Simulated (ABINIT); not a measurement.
# BeSe (F-43m): G0W0 with and without spin-orbit coupling

Wanted: the effect of spin-orbit coupling on the quasiparticle gap of BeSe (F-43m).

Calculated with ABINIT 10.8.3; PBE and many-body steps on it, plane waves.

The database entry behind the starting cell differs from later determinations by our own check (about 1.3 % short), so it need not match the best structure at ambient conditions.

**1. Starting point**

Symmetry: F-43m, No. 216, cubic system. The conventional cell has a = 5.070 Å, b = 5.070 Å, c = 5.070 Å, α = 90.00°, β = 90.00°, γ = 90.00°. Nearest to Be lie 4 Se at 2.20 Å. Nearest to Se lie 4 Be at 2.20 Å. Farther neighbours and most contacts between anions are not listed.

The cell and positions come from the Crystallography Open Database and are kept as given unless a step says otherwise.

**2. Empty states on the mesh, 4×4×4 mesh, 40 bands**

This step: ABINIT 10.8.3; DFT, PBE, plane waves, norm-conserving pseudopotentials.

The sums over transitions need many empty states on a uniform mesh; this step solves for them.

Contents of run.abi:

```
acell 3*1.0 Angstrom
rprim 
  -0.000000000000 2.535000000000 2.535000000000
  2.535000000000 0.000000000000 2.535000000000
  2.535000000000 2.535000000000 -0.000000000000
ntypat 2
znucl 4 34
natom 2
typat 1 2
xred 
  0.000000000000 0.000000000000 0.000000000000
  0.250000000000 0.250000000000 0.250000000000
pp_dirpath "pseudos"
pseudos "Be.upf, Se.upf"
ecut 49
ngkpt 4 4 4
nshiftk 1
shiftk 0 0 0
kptopt 1
chksymbreak 0
iscf -2
irdden 1
istwfk *1
nband 40
nbdbuf 4
tolwfr 1e-09
nstep 60
prtvol 0
indata_prefix "in"
outdata_prefix "out"
tmpdata_prefix "tmp"
```

Command:

```console
$ OMP_NUM_THREADS=1 mpirun -n 4 abinit run.abi > log
```

Numbers of over 12 decimals in the logs are rounded to 6 here.

The log of the run:

```text
.Version 10.8.3 of ABINIT. v10.8.2 released Aug 2026.

 Symmetries : space group F-4 3 m (#216); Bravais cF (face-center cubic)
[... echo of the input left out ...]
== DATASET  1 ==================================================================
-   mpi_nproc: 4, omp_nthreads: 1 (-1 if OMP is not activated)

--- !DatasetInfo
iteration_state: {dtset: 1, }
dimensions: {natom: 2, nkpt: 8, mband: 40, nsppol: 1, nspinor: 1, nspden: 1, mpw: 3647, }
cutoff_energies: {ecut:  49.0, pawecutdg:  -1.0, }
[...]
0.89563    1.25058    1.25058    1.25058    1.41331    1.41331    1.41331    1.47418
   1.47418    1.47418    1.47748    1.47748    1.84289    1.87792    1.87793    1.87832
 prteigrs : prtvol=0 or 1, do not print more k-points.

== END DATASET(S) ==============================================================
================================================================================

 -outvars: echo values of variables after computation  --------
            nband          40
             nkpt           8
          spgroup         216
 [... the other variables as echoed above ...]

 Calculation completed.
```

Run time: 7 s. Hardware: 4 MPI ranks of Arm Neoverse V1, shared host; peak memory 0.27 GiB; 28 s of CPU time.

This step gave:

```yaml
gap: 2.536 eV
k_of_the_valence_top: 0, 0, 0
k_of_the_conduction_bottom: 0.5, 0.5, 0
least_direct_gap: 4.698 eV
k_points_computed: 8
lowest_point_of_the_top_converged_band_above_the_valence_top: 34.71 eV
```

On this mesh the gap is 2.536 eV.

The density comes from a self-consistent run that is not shown.

**3. Screening, 4×4×4 mesh, 36 bands, screening to 98 eV**

The RPA dielectric matrix is built and inverted for each q.

This step: RPA screening on PBE, plane waves, norm-conserving pseudopotentials.

Changes to run.abi since step 2:

```diff
@@ -20,10 +20,11 @@
 chksymbreak 0
-iscf -2
-irdden 1
 istwfk *1
-nband 40
-nbdbuf 4
-tolwfr 1e-09
-nstep 60
-prtvol 0
+occopt 1
+irdwfk 1
+optdriver 3
+nband 36
+ecuteps 3.6
+inclvkb 0
+awtr 1
+symchi 1
 indata_prefix "in"
```

The log of the run:

```text
.Version 10.8.3 of ABINIT. v10.8.2 released Aug 2026.

 Symmetries : space group F-4 3 m (#216); Bravais cF (face-center cubic)
[... echo of the input left out ...]
== DATASET  1 ==================================================================
-   mpi_nproc: 4, omp_nthreads: 1 (-1 if OMP is not activated)

--- !DatasetInfo
iteration_state: {dtset: 1, }
dimensions: {natom: 2, nkpt: 8, mband: 36, nsppol: 1, nspinor: 1, nspden: 1, mpw: 3647, }
cutoff_energies: {ecut:  49.0, pawecutdg:  -1.0, }
electrons: {nelect:   2.80000000E+01, charge:   0.00000000E+00, occopt:   1.00000000E+00, tsmear:   1.00000000E-02, }

 SCREENING: Calculation of the susceptibility and dielectric matrices

 Based on a program developped by R.W. Godby, V. Olevano, G. Onida, and L. Reining.
 Incorporated in ABINIT by V. Olevano, G.-M. Rignanese, and M. Torrent.
.Using double precision arithmetic ; gwpc =  8

[... cell and pseudopotentials left out ...]
--------------------------------------------------------------------------------

 ==== K-mesh for the wavefunctions ====
 Number of points in the irreducible wedge :     8
[... list of points left out ...]
 Together with 24 symmetry operations and time-reversal symmetry
 yields    64 points in the full Brillouin Zone.

 ==== Q-mesh for the screening function ====
 Number of points in the irreducible wedge :     8
[... list of points left out ...]
 Together with 24 symmetry operations and time-reversal symmetry
 yields    64 points in the full Brillouin Zone.

 setmesh: FFT mesh size selected  =    27x   27x   27
          total number of points  =        19683

 vcoul_init : cutoff-mode = AUXILIARY_FUNCTION
 q-points for optical limit:   1
     1)      0.000010    0.000020    0.000030

- screening: taking advantage of time-reversal symmetry
- Maximum band index for partially occupied states nbvw = 14
- Remaining bands to be divided among processors   nbcw = 22
- Number of bands treated by each node ~5

 Number of electrons calculated from density =   28.0000; Expected =   28.0000
 average of density, n =  0.127350
 r_s =    1.2330
 omega_plasma =   34.4234 [eV]

 calculating chi0 at frequencies [eV] :
  1    0.000000E+00    0.000000E+00
  2    0.000000E+00    3.442345E+01

--------------------------------------------------------------------------------
  q-point number  1        q = ( 0.000000, 0.000000, 0.000000) [r.l.u.]
--------------------------------------------------------------------------------
[... chi0 elements left out ...]
 For q-point:  0.000010 0.000020 0.000030
  dielectric constant =   7.8671
  dielectric constant without local fields =   9.0745

  Average fulfillment of the sum rule on Im[epsilon] for q-point    1 :     22.28  [%]
[... wings left out ...]
  q-point number  2        q = ( 0.250000, 0.000000, 0.000000) [r.l.u.]
--------------------------------------------------------------------------------
[... chi0 elements left out ...]
  Average fulfillment of the sum rule on Im[epsilon] for q-point    2 :     31.09  [%]

 [... 6 further q-points ...]
```

Run time: 6.3 s. Hardware: 4 MPI ranks; peak memory 0.49 GiB; 25 s of CPU time.

This step gave:

* ε∞ with local fields, on this mesh, along the program's q direction: 7.867
* the same without local fields: 9.075
* plasma frequency: 34.42 eV
* plane waves in the screening matrix: 65

Local fields lower ε∞ by 13 %. On a Γ-centred mesh this coarse the value itself is usually too large, while a short band sum pulls it down.

**4. Scalar-relativistic**

The self-energy is evaluated for the states that the input lists, and the levels follow from it, in one-shot runs by the linearised quasiparticle equation.

This step: G0W0 on PBE, plane waves, norm-conserving pseudopotentials.

Changes to run.abi since step 3:

```diff
@@ -23,8 +23,17 @@
 irdwfk 1
-optdriver 3
+optdriver 4
 nband 36
+gwcalctyp 0
+ecutsigx 49
+symsigma 1
+nkptgw 2
+kptgw 
+  0.0000000000 0.0000000000 0.0000000000
+  0.5000000000 0.5000000000 0.0000000000
+bdgw 
+  12 18
+  13 16
 ecuteps 3.6
-inclvkb 0
-awtr 1
-symchi 1
+irdscr 1
+ppmodel 1
 indata_prefix "in"
```

The log of the run:

```text
.Version 10.8.3 of ABINIT. v10.8.2 released Aug 2026.

 Symmetries : space group F-4 3 m (#216); Bravais cF (face-center cubic)
[... echo of the input left out ...]
== DATASET  1 ==================================================================
-   mpi_nproc: 4, omp_nthreads: 1 (-1 if OMP is not activated)

--- !DatasetInfo
iteration_state: {dtset: 1, }
dimensions: {natom: 2, nkpt: 8, mband: 36, nsppol: 1, nspinor: 1, nspden: 1, mpw: 3647, }
cutoff_energies: {ecut:  49.0, pawecutdg:  -1.0, }
electrons: {nelect:   2.80000000E+01, charge:   0.00000000E+00, occopt:   1.00000000E+00, tsmear:   1.00000000E-02, }

 SIGMA: Calculation of the GW corrections

 Based on a program developped by R.W. Godby, V. Olevano, G. Onida, and L. Reining.
 Incorporated in ABINIT by V. Olevano, G.-M. Rignanese, and M. Torrent.
.Using double precision arithmetic ; gwpc =  8

[... cell and pseudopotentials left out ...]
--------------------------------------------------------------------------------

 ==== K-mesh for the wavefunctions ====
 Number of points in the irreducible wedge :     8
[... list of points left out ...]
 Together with 24 symmetry operations and time-reversal symmetry
 yields    64 points in the full Brillouin Zone.

 ==== Q-mesh for screening function ====
 Number of points in the irreducible wedge :     8
[... list of points left out ...]
 Together with 24 symmetry operations and time-reversal symmetry
 yields    64 points in the full Brillouin Zone.

 vcoul_init : cutoff-mode = AUXILIARY_FUNCTION
 q-points for optical limit:   1
     1)      0.000010    0.000020    0.000030
 setmesh: FFT mesh size selected  =    45x   45x   45
          total number of points  =        91125

 Number of electrons calculated from density =   28.0000; Expected =   28.0000
 average of density, n =  0.127350
 r_s =    1.2330
 omega_plasma =   34.4234 [eV]

 === KS Band Gaps ===
  >>>> For spin  1
   Minimum direct gap =   4.6979 [eV], located at k-point      :   0.0000  0.0000  0.0000
   Fundamental gap    =   2.5357 [eV], Top of valence bands at :   0.0000  0.0000  0.0000
                                       Bottom of conduction at :   0.5000  0.5000  0.0000
 SIGMA fundamental parameters:
 PLASMON POLE MODEL  1
 number of plane-waves for SigmaX                 3647
 number of plane-waves for SigmaC and W             65
 number of plane-waves for wavefunctions          3647
 number of bands                                    36
 number of independent spin polarizations            1
 number of spinorial components                      1
 number of k-points in IBZ                           8
 number of q-points in IBZ                           8
 number of symmetry operations                      24
 number of k-points in BZ                           64
 number of q-points in BZ                           64
 number of frequencies for dSigma/dE                 9
 frequency step for dSigma/dE [eV]                0.25
 number of omega for Sigma on real axis              0
 max omega for Sigma on real axis  [eV]           0.00
 zcut for avoiding poles [eV]                     0.10

 EPSILON^-1 parameters (SCR file):
 dimension of the eps^-1 matrix on file             65
 dimension of the eps^-1 matrix used                65
 number of plane-waves for wavefunctions          3647
 number of bands                                    36
 number of q-points in IBZ                           8
 number of frequencies                               2
 number of real frequencies                          1
 number of imag frequencies                          1

 matrix elements of self-energy operator (all in [eV])

 Perturbative Calculation

--- !SelfEnergy_ee
iteration_state: {dtset: 1, }
kpoint     : [   0.000,    0.000,    0.000, ]
spin       : 1
KS_gap     :    4.698
QP_gap     :    5.748
Delta_QP_KS:    1.050
data: !SigmaeeData |
     Band     E0 <VxcDFT>   SigX SigC(E0)      Z dSigC/dE  Sig(E)    E-E0       E
       12   5.164 -14.912 -17.338   2.181   0.818  -0.222 -15.112  -0.200   4.964
       13   5.164 -14.912 -17.338   2.181   0.818  -0.222 -15.112  -0.200   4.964
       14   5.164 -14.912 -17.338   2.181   0.818  -0.222 -15.112  -0.200   4.964
       15   9.862 -12.620  -7.711  -3.879   0.826  -0.211 -11.769   0.850  10.713
       16  10.184 -11.073  -5.992  -3.802   0.823  -0.215 -10.021   1.052  11.237
       17  10.185 -11.073  -5.992  -3.802   0.823  -0.215 -10.021   1.052  11.237
       18  10.185 -11.073  -5.992  -3.802   0.823  -0.215 -10.021   1.052  11.237

--- !SelfEnergy_ee
iteration_state: {dtset: 1, }
kpoint     : [   0.500,    0.500,    0.000, ]
spin       : 1
KS_gap     :    5.348
QP_gap     :    6.428
Delta_QP_KS:    1.080
data: !SigmaeeData |
     Band     E0 <VxcDFT>   SigX SigC(E0)      Z dSigC/dE  Sig(E)    E-E0       E
       13   2.353 -13.198 -16.583   2.706   0.803  -0.245 -13.743  -0.546   1.807
       14   2.353 -13.198 -16.583   2.706   0.803  -0.245 -13.743  -0.546   1.807
       15   7.700  -9.561  -5.427  -3.494   0.834  -0.199  -9.027   0.534   8.235
       16   9.360 -10.469  -5.937  -3.599   0.828  -0.207  -9.696   0.773  10.132

== END DATASET(S) ==============================================================
================================================================================

 -outvars: echo values of variables after computation  --------
           etotal      0.0000000000E+00
            nband          36
             nkpt           8
          spgroup         216
 [... the other variables as echoed above ...]

 Calculation completed.
```

Wall time 3.3 s (4 MPI ranks); peak memory 0.59 GiB; 13 s of CPU time.

This step gave:

```
G0W0 gap on the points computed              : 3.271 eV
starting gap on the mesh                     : 2.536 eV
k of the valence top                         : 0, 0, 0
k of the conduction bottom                   : 0.5, 0.5, 0
Z at the valence top                         : 0.818
Z at the conduction bottom                   : 0.834
least direct G0W0 gap on the computed points : 5.749 eV
```

The gap on the mesh goes from 2.54 eV to 3.27 eV, a correction of +0.74 eV.

**5. Empty states on the mesh, 4×4×4 mesh, 78 bands**

This step: DFT, PBE with spin-orbit coupling, plane waves, norm-conserving pseudopotentials.

Changes to run.abi since step 4:

```diff
@@ -15,2 +15,3 @@
 ecut 49
+nspinor 2
 ngkpt 4 4 4
@@ -20,20 +21,10 @@
 chksymbreak 0
+iscf -2
+irdden 1
 istwfk *1
-occopt 1
-irdwfk 1
-optdriver 4
-nband 36
-gwcalctyp 0
-ecutsigx 49
-symsigma 1
-nkptgw 2
-kptgw 
-  0.0000000000 0.0000000000 0.0000000000
-  0.5000000000 0.5000000000 0.0000000000
-bdgw 
-  12 18
-  13 16
-ecuteps 3.6
-irdscr 1
-ppmodel 1
+nband 78
+nbdbuf 6
+tolwfr 1e-09
+nstep 60
+prtvol 0
 indata_prefix "in"
```

The log of the run:

```text
.Version 10.8.3 of ABINIT. v10.8.2 released Aug 2026.

 Symmetries : space group F-4 3 m (#216); Bravais cF (face-center cubic)
[... echo of the input left out ...]
== DATASET  1 ==================================================================
-   mpi_nproc: 4, omp_nthreads: 1 (-1 if OMP is not activated)

--- !DatasetInfo
iteration_state: {dtset: 1, }
dimensions: {natom: 2, nkpt: 8, mband: 78, nsppol: 1, nspinor: 2, nspden: 1, mpw: 3647, }
cutoff_energies: {ecut:  49.0, pawecutdg:  -1.0, }
[...]
1.41299    1.41299    1.41371    1.41371    1.41371    1.41371    1.47420    1.47420
   1.47420    1.47420    1.47420    1.47420    1.47760    1.47760    1.47760    1.47760
   1.84315    1.84371    1.87264    1.87698    1.88058    1.88061
 prteigrs : prtvol=0 or 1, do not print more k-points.

== END DATASET(S) ==============================================================
================================================================================

 -outvars: echo values of variables after computation  --------
            nband          78
             nkpt           8
          spgroup         216
 [... the other variables as echoed above ...]

 Calculation completed.
```

Run time: 31 s. Hardware: 4 MPI ranks; peak memory 0.35 GiB; 2 min of CPU time.

This step gave:

* gap: 2.388 eV
* k of the valence top: 0, 0, 0
* k of the conduction bottom: 0.5, 0.5, 0
* least direct gap: 4.555 eV
* k points computed: 8
* lowest point of the top converged band, above the valence top: 34.56 eV

On this mesh the gap is 2.388 eV.

The density comes from a self-consistent run that is not shown, made with spin-orbit coupling and fully relativistic files.

**6. Screening, 4×4×4 mesh, 72 bands, screening to 98 eV**

This step: RPA screening on PBE with spin-orbit coupling, plane waves, norm-conserving pseudopotentials.

Changes to run.abi since step 5:

```diff
@@ -21,10 +21,11 @@
 chksymbreak 0
-iscf -2
-irdden 1
 istwfk *1
-nband 78
-nbdbuf 6
-tolwfr 1e-09
-nstep 60
-prtvol 0
+occopt 1
+irdwfk 1
+optdriver 3
+nband 72
+ecuteps 3.6
+inclvkb 0
+awtr 1
+symchi 1
 indata_prefix "in"
```

The log of the run:

```text
.Version 10.8.3 of ABINIT. v10.8.2 released Aug 2026.

 Symmetries : space group F-4 3 m (#216); Bravais cF (face-center cubic)
[... echo of the input left out ...]
== DATASET  1 ==================================================================
-   mpi_nproc: 4, omp_nthreads: 1 (-1 if OMP is not activated)

--- !DatasetInfo
iteration_state: {dtset: 1, }
dimensions: {natom: 2, nkpt: 8, mband: 72, nsppol: 1, nspinor: 2, nspden: 1, mpw: 3647, }
cutoff_energies: {ecut:  49.0, pawecutdg:  -1.0, }
electrons: {nelect:   2.80000000E+01, charge:   0.00000000E+00, occopt:   1.00000000E+00, tsmear:   1.00000000E-02, }

 SCREENING: Calculation of the susceptibility and dielectric matrices

 Based on a program developped by R.W. Godby, V. Olevano, G. Onida, and L. Reining.
 Incorporated in ABINIT by V. Olevano, G.-M. Rignanese, and M. Torrent.
.Using double precision arithmetic ; gwpc =  8

[... cell and pseudopotentials left out ...]
--------------------------------------------------------------------------------

 ==== K-mesh for the wavefunctions ====
 Number of points in the irreducible wedge :     8
[... list of points left out ...]
 Together with 24 symmetry operations and time-reversal symmetry
 yields    64 points in the full Brillouin Zone.

 ==== Q-mesh for the screening function ====
 Number of points in the irreducible wedge :     8
[... list of points left out ...]
 Together with 24 symmetry operations and time-reversal symmetry
 yields    64 points in the full Brillouin Zone.

 setmesh: FFT mesh size selected  =    27x   27x   27
          total number of points  =        19683

 vcoul_init : cutoff-mode = AUXILIARY_FUNCTION
 q-points for optical limit:   1
     1)      0.000010    0.000020    0.000030

- screening: taking advantage of time-reversal symmetry
- Maximum band index for partially occupied states nbvw = 28
- Remaining bands to be divided among processors   nbcw = 44
- Number of bands treated by each node ~11

 Number of electrons calculated from density =   28.0000; Expected =   28.0000
 average of density, n =  0.127350
 r_s =    1.2330
 omega_plasma =   34.4234 [eV]

 calculating chi0 at frequencies [eV] :
  1    0.000000E+00    0.000000E+00
  2    0.000000E+00    3.442345E+01

--------------------------------------------------------------------------------
  q-point number  1        q = ( 0.000000, 0.000000, 0.000000) [r.l.u.]
--------------------------------------------------------------------------------
[... chi0 elements left out ...]
 For q-point:  0.000010 0.000020 0.000030
  dielectric constant =   7.8835
  dielectric constant without local fields =   9.0918

  Average fulfillment of the sum rule on Im[epsilon] for q-point    1 :     22.28  [%]
[... wings left out ...]
  q-point number  2        q = ( 0.250000, 0.000000, 0.000000) [r.l.u.]
--------------------------------------------------------------------------------
[... chi0 elements left out ...]
  Average fulfillment of the sum rule on Im[epsilon] for q-point    2 :     31.13  [%]

 [... 6 further q-points ...]
```

Wall time 45 s (4 MPI ranks); peak memory 1.2 GiB.

Numbers from this step:

| Property | Result |
| --- | --- |
| ε∞ with local fields, on this mesh, along the program's q direction | 7.883 |
| the same without local fields | 9.092 |
| plasma frequency | 34.42 eV |
| plane waves in the screening matrix | 65 |

[end of part 1 of 2]

[Paths, hosts, dates, memory and timing lines, banners, echoed tables and standing remarks are left out of the program output.]

[Logs are printed without paths, hosts, clocks, repeated set-up lines and the standing remarks that a program may print on its own settings, such as how far it seeks lower states.]

[Runs of the session that timed out or met a known fault of the program may be left out.]

[Hosts, paths, dates, database ids (printed as entryN), source tags and the programs' standing remarks are cut or masked in the printed files.]

[G0W0 gaps are taken among the corrected bands and points alone; a level outside them can change the order at an edge.]

[Where the unnamed code stands beside ABINIT at settings called matched, ABINIT's density can come from a denser mesh and the files from another edition; pairs whose starting gaps differed by over 0.03 eV were left out, so agreement reads better than it is.]
